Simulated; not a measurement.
# From LDA to G0W0: ZnIn2S4 (Fd-3m), part 2 of 2

Wanted: the gap of ZnIn2S4 (Fd-3m) with a many-body correction, and the time that it takes.

LDA, then G0W0 on it, plane waves, PAW. Known limits of the many-body steps: finite bands, screening cutoff and k mesh; no spin-orbit coupling in G0W0; d shells not analysed; screening cutoff under 40 eV in some runs.

So far. Step 2 (The LDA band structure): Over mesh and path the gap is 1.109 eV, from k = (0.300, 0.300, 0.600) to k = Γ. The least direct gap found is 1.218 eV, at k = Γ. On the 4×4×4 mesh alone the same run gives 1.112 eV, so that mesh misses an edge of LDA: 1.112 − 1.109 = +0.003 eV. Step 3 (G0W0 on the 2×2×2 mesh): Over all 3 irreducible mesh points the G0W0 gap is 2.130 eV, from k = (0.000, 0.000, -0.500) to k = Γ. The LDA gap of this run on the mesh is 1.124 eV.

In doubt: masses and optical values from hybrid runs of this build are listed as unsure (in some of the runs), which bears on the screening that GW takes from such a start.

## 4. Spin-orbit coupling in LDA

This run has two-component orbitals with spin-orbit coupling.

This step: DFT, LDA with spin-orbit coupling, plane waves, PAW.

The input, input.yaml:

```yaml
crystal:
  lattice:
    - [0.0, 5.295, 5.295]
    - [5.295, 0.0, 5.295]
    - [5.295, 5.295, 0.0]
  atoms:
    - { symbol: Zn, position: [0.5, 0.5, 0.5] }
    - { symbol: Zn, position: [0.75, 0.75, 0.75] }
    - { symbol: In, position: [0.125, 0.125, 0.125] }
    - { symbol: In, position: [0.625, 0.125, 0.125] }
    - { symbol: In, position: [0.125, 0.125, 0.625] }
    - { symbol: In, position: [0.125, 0.625, 0.125] }
    - { symbol: S, position: [0.3710358026, 0.3710358026, 0.3710358026] }
    - { symbol: S, position: [0.3631074077, 0.8789641974, 0.8789641974] }
    - { symbol: S, position: [0.3710358026, 0.3710358026, 0.8868925923] }
    - { symbol: S, position: [0.8789641974, 0.3631074077, 0.8789641974] }
    - { symbol: S, position: [0.8868925923, 0.3710358026, 0.3710358026] }
    - { symbol: S, position: [0.8789641974, 0.8789641974, 0.8789641974] }
    - { symbol: S, position: [0.3710358026, 0.8868925923, 0.3710358026] }
    - { symbol: S, position: [0.8789641974, 0.8789641974, 0.3631074077] }
kpoints:
  mp_grid: { grid: [4, 4, 4] }
  band_path:
    path:
      - [0.0, 0.0, 0.0]
      - [0.5, 0.0, 0.5]
      - [0.625, 0.25, 0.625]
      - [0.375, 0.375, 0.75]
      - [0.5, 0.5, 0.5]
      - [0.5, 0.25, 0.75]
      - [0.3, 0.3, 0.6]
    npoints: 1
hamiltonian:
  xc: lda
scf:
  occupations: { method: fermi_dirac, width: 0.02 }
  n_extra_bands: 16
magnetization:
  noncollinear: true
  spin_orbit: true
output:
  eigenvalues: true
```

Launch:

```bash
$ dft run input.yaml --threads 3 --pin off --max-ram 92160MiB --backend cuda --events-out ev --progress --plain --runs-dir out --devices 1 --max-vram 13GiB
```

Numbers of over 12 decimals in the logs are rounded to 6 here.

Log:

```text
[...]
GPUs: using 1 of 1 available (devices: 1).
[...]
non-collinear run that drives no moment, with spin-orbit: no starting moment large enough to seed its density (crystal.atoms[].spin), no starting occupations that ask for one, no magnetisation constraint and no magnetic field, so the semilocal B_xc is pinned to zero
[...]
GPU FFT provider: cuFFT
GPU libraries: cuBLAS 13.8.2, cuFFT 12.4.0, cuSOLVER 12.3.4
Crystal: 14 atoms, lattice volume = 296.912 Å³
Basis set: ecut = 420 eV, 5817 PW (Γ)
Bands: 140, of which v1, the nominal top of the filled ones, is band 124 counted from 1 (123 counted from 0)
Symmetry: 48 space group operations + 48 with time reversal
[...]
k-points: 8 of 64
Projection manifold: j_resolved (fully-relativistic pseudo-atomic orbitals)
[...]
GPU buffer pool allocated for 157464 grid points (all kernels)
[...]
SCF iter   1: F=—  HF=-35294.849087 eV  |F-HF|=—  |Δ(HF+E_count)|=         —  Δρ=3.38e-2  dr2=2.75e0  dr2_m=0.00e0 (ungated)  ethr=3.10e-3  |M|=0.00e0 ∫|m|=0.00e0 μB  |m|>n=0.0e0 m-floor=0.0e0 τ_xc=0.0e0  β_m=0.30  ⟨swp⟩=7.4  Hψ=2841  notcnv=0
[...]
spin=Noncollinear: Resta preconditioning applied to the charge; magnetization (m_x, m_y, m_z) channels mix plain (no charge-response kernel on spin).
SCF iter   2: F=—  HF=-35294.369462 eV  |F-HF|=—  |Δ(HF+E_count)|=   4.80e-1  Δρ=2.27e-2  dr2=1.28e0  dr2_m=0.00e0 (ungated)  ethr=2.22e-3  |M|=0.00e0 ∫|m|=0.00e0 μB  |m|>n=0.0e0 m-floor=0.0e0 τ_xc=0.0e0  β_m=0.60  ⟨swp⟩=1.0  Hψ=664  notcnv=0  defer=10
[...]
SCF iter   9: F=-35293.976804 eV  HF=-35293.976804 eV  |F-HF|=2.31e-8  |Δ(HF+E_count)|=   1.81e-7  Δρ=5.25e-6  dr2=7.05e-8  dr2_m=0.00e0 (ungated)  ethr=8.06e-11  |M|=0.00e0 ∫|m|=0.00e0 μB  |m|>n=0.0e0 m-floor=0.0e0 τ_xc=0.0e0  ⟨swp⟩=10.2  Hψ=2019  notcnv=0
SCF 1 converged in 9 iterations: F = -35293.976804 eV  dr2 = 7.05e-8
[...]
SCF converged after 9 iterations
Magnetization: |M| = 0.0000 μB,  M = (+0.0000, +0.0000, +0.0000) μB
Absolute magnetization: 0.0000 μB (∫|m|)
  site 0: m = (+0.0000, +0.0000, +0.0000) μB, |m| = 0.0000 μB  (R = 0.98 Å)
  site 1: m = (+0.0000, +0.0000, +0.0000) μB, |m| = 0.0000 μB  (R = 0.98 Å)
  site 2: m = (+0.0000, +0.0000, +0.0000) μB, |m| = 0.0000 μB  (R = 1.08 Å)
  site 3: m = (+0.0000, +0.0000, +0.0000) μB, |m| = 0.0000 μB  (R = 1.08 Å)
  site 4: m = (+0.0000, +0.0000, +0.0000) μB, |m| = 0.0000 μB  (R = 1.08 Å)
  site 5: m = (+0.0000, +0.0000, +0.0000) μB, |m| = 0.0000 μB  (R = 1.08 Å)
  site 6: m = (+0.0000, +0.0000, +0.0000) μB, |m| = 0.0000 μB  (R = 0.98 Å)
  site 7: m = (+0.0000, +0.0000, +0.0000) μB, |m| = 0.0000 μB  (R = 0.98 Å)
  site 8: m = (+0.0000, +0.0000, +0.0000) μB, |m| = 0.0000 μB  (R = 0.98 Å)
  site 9: m = (+0.0000, +0.0000, +0.0000) μB, |m| = 0.0000 μB  (R = 0.98 Å)
  site 10: m = (+0.0000, +0.0000, +0.0000) μB, |m| = 0.0000 μB  (R = 0.98 Å)
  site 11: m = (+0.0000, +0.0000, +0.0000) μB, |m| = 0.0000 μB  (R = 0.98 Å)
  site 12: m = (+0.0000, +0.0000, +0.0000) μB, |m| = 0.0000 μB  (R = 0.98 Å)
  site 13: m = (+0.0000, +0.0000, +0.0000) μB, |m| = 0.0000 μB  (R = 0.98 Å)
Free energy (F): -35293.976804 eV
[...]
Internal energy: -35293.976804 eV  (E = F + TS)
E sigma→0 (E₀):  -35293.976804 eV
Fermi energy:    7.042659 eV
[...]
--- Band table (eV; the first three rows and the last of 8) ---
  k-point 0: bands = [... 120 lower, 6.3701, 6.3701, 6.3701, 6.3701, 7.5706, 7.5706, 7.9737, 7.9737, ... 12 higher]
  k-point 1: bands = [... 120 lower, 6.3749, 6.3749, 6.4159, 6.4159, 8.3461, 8.3461, 8.5441, 8.5441, ... 12 higher]
  k-point 2: bands = [... 120 lower, 6.3996, 6.3996, 6.4424, 6.4424, 8.8354, 8.8354, 9.2350, 9.2350, ... 12 higher]
  k-point 7: bands = [... 120 lower, 6.1762, 6.1762, 6.1811, 6.1811, 9.7317, 9.7317, 9.7484, 9.7484, ... 12 higher]
```

Run time: 9.2 s. Hardware: 1 × NVIDIA H100 80GB HBM3 (shared by 6 runs) with 3 threads of AMD EPYC 7R13 (Zen 3), shared host; peak memory 1.3 GiB; 13 s of CPU time.

This step gave:

```
gap                  : 1.111 eV
valence top at       : k = (0.300, 0.300, 0.600)
conduction bottom at : Γ
least direct gap     : 1.200 eV
```

Over mesh and listed points the gap is 1.111 eV, from k = (0.300, 0.300, 0.600) to k = Γ. The least direct gap found is 1.200 eV, at k = Γ. On the 4×4×4 mesh alone the same run gives 1.113 eV, so that mesh misses an edge of LDA+SOC: 1.113 − 1.111 = +0.002 eV. LDA+SOC against LDA: 1.111 − 1.109 = +0.002 eV, with the same mesh, set of files (read in its fully relativistic form for the spin-orbit run) and cutoff, and both edges at the same k points. The spin-orbit run sees mesh and listed points alone, so its gap is an upper bound: the coupling can move an edge off these points, and the change over the zone, its sign included where it is small, is not known.

## 5. Side by side

Each gap is the least one over the points named; times are wall times on shared hosts, not benchmarks. A G0W0 time includes the run's own self-consistent start. Runs with listed points see these and the mesh alone, so an edge that moves elsewhere is missed. Rows marked * are further runs, not shown as steps, whose inputs differ from the G0W0 step on the same start in the columns given; solver thresholds can differ too. Rows marked ? have an edge level that the program doubts.

```csv
level,mesh,"files, cutoff","bands summed, screening",points,gap (eV),valence top,conduction bottom,least direct gap (eV),time
LDA,4×4×4,"soft_2 PAW, 420 eV",-,mesh and path,1.109,"(0.300, 0.300, 0.600)",Γ,1.218,8.3 s
LDA+SOC,4×4×4,"soft_2 PAW, 420 eV",-,mesh and listed points,1.111,"(0.300, 0.300, 0.600)",Γ,1.200,9.2 s
G0W0@LDA*?,2×2×2,"soft_2 PAW, 420 eV","226, 39 eV",all 3 irreducible mesh points,2.157,"(0.000, 0.000, -0.500)",Γ,2.198,12 s
G0W0@LDA*,2×2×2,"soft_2 PAW, 420 eV","526, 78 eV",all 3 irreducible mesh points,2.150,"(0.000, 0.000, -0.500)",Γ,2.213,17 s
G0W0@LDA,2×2×2,"soft_2 PAW, 420 eV","1061, 130 eV",all 3 irreducible mesh points,2.130,"(0.000, 0.000, -0.500)",Γ,2.201,17 s
G0W0@LDA*,2×2×2,"soft_2 PAW, 420 eV","1061, 130 eV, plasmon pole",all 3 irreducible mesh points,2.183,"(0.000, 0.000, -0.500)",Γ,2.258,19 s
```

## 6. Outcome

```json
{"LDA gap over mesh and path": "1.109 eV, from k = (0.300, 0.300, 0.600) to k = Γ", "G0W0@LDA gap over all 3 irreducible mesh points": "2.130 eV, from k = (0.000, 0.000, -0.500) to k = Γ", "LDA+SOC gap over mesh and listed points": "1.111 eV", "GW settings": "2×2×2 mesh, 999 empty bands, screening to 130 eV", "known limits": "finite bands, screening cutoff and k mesh; no spin-orbit coupling in G0W0; d shells not analysed; screening cutoff under 40 eV in some runs"}
```

In words: Over all 3 irreducible mesh points the G0W0 gap is 2.130 eV, from k = (0.000, 0.000, -0.500) to k = Γ. The LDA gap of this run on the mesh is 1.124 eV. The two states that bound the G0W0 gap lie that far apart at the start, so the correction of the gap is 2.130 − 1.124 = +1.006 eV. The valence state moves by 6.018 − 6.455 = −0.437 eV and the conduction state by 8.148 − 7.579 = +0.569 eV, on the run's own scale; how far single levels stand from their limit in bands is not shown. Over mesh and path, LDA puts the valence top at k = (0.300, 0.300, 0.600), where no G0W0 correction was computed. The G0W0 gap over the whole zone is therefore not known from this run; at its settings it can only be equal to or under the 2.130 eV found, and no correction is carried over from another point. For the start itself the gap is 1.109 eV over mesh and path and 1.124 eV on the mesh of the G0W0 run, in runs that differ in mesh (4×4×4 and 2×2×2). From 226 bands and 39 eV to 1061 bands and 130 eV the gap moves by 2.130 − 2.157 = −0.027 eV (rung by rung 2.157, 2.150, 2.130 eV); bands and screening cutoff rise together, so their parts are not told apart. An edge row is in doubt in the run with 226 bands, so no limit is drawn and it is not known. With the plasmon pole model in place of the contour deformation model and all else as in the G0W0@LDA row with 1061 bands, the gap differs by 2.183 − 2.130 = +0.053 eV. G0W0 on other starts in this series, not shown as steps and not all at these settings: 2.844 eV on HSE06 (2×2×2, soft_2 PAW, 1061 bands, 130 eV) and 3.041 eV on PBE0 (2×2×2, soft_2 PAW, 1061 bands, 130 eV). LDA+SOC against LDA: 1.111 − 1.109 = +0.002 eV, with the same mesh, set of files (read in its fully relativistic form for the spin-orbit run) and cutoff, and both edges at the same k points. The spin-orbit run sees mesh and listed points alone, so its gap is an upper bound: the coupling can move an edge off these points, and the change over the zone, its sign included where it is small, is not known. What spin-orbit coupling does to the G0W0 levels was not computed, so no sum with the G0W0 gap is formed. The G0W0 runs are scalar-relativistic. One-shot GW is known to converge slowly in bands for compounds with shallow d shells. The cell holds In and Zn; the filling of the d shell and its place against the gap were not analysed here. No pair of G0W0 runs that differ in the mesh alone is shown (2×2×2 is a supercell whose nearest images lie 15 Å apart), so the error from the mesh is not known here. G0W0@LDA runs of this series with other atomic data on the same mesh, not shown as steps, give 2.132 eV (hard PAW, 710 eV, 1567 bands, screening to 169 eV); where bands and cutoffs differ too, the part of the files is not isolated. A screening cutoff under 40 eV is crude: G0W0@LDA with 226 bands at 39 eV.

[Paths, hosts, dates, memory and timing lines, banners, echoed tables and standing remarks are left out of the program output.]

[Logs are printed without paths, hosts, clocks, repeated set-up lines and the standing remarks that a program may print on its own settings, such as how far it seeks lower states.]

[Runs of the session that timed out or met a known fault of the program may be left out.]

[Cells called generated may have been cut or substituted from an entry of the Crystallography Open Database or the Materials Project.]

[Hosts, paths, dates, database ids (printed as entryN), source tags and the programs' standing remarks are cut or masked in the printed files.]

[Where an RPA ε∞ is given, it is that of the G0W0 mesh and is not shown converged in it. Names of k-points follow the symmetry that the program found, which can be lower than the space group named. Band edges on a path are those of the sampled points; other points can move an edge, and change direct to indirect where valleys lie close.]

[Hybrid gaps are those of their k-mesh and are not shown converged in it.]
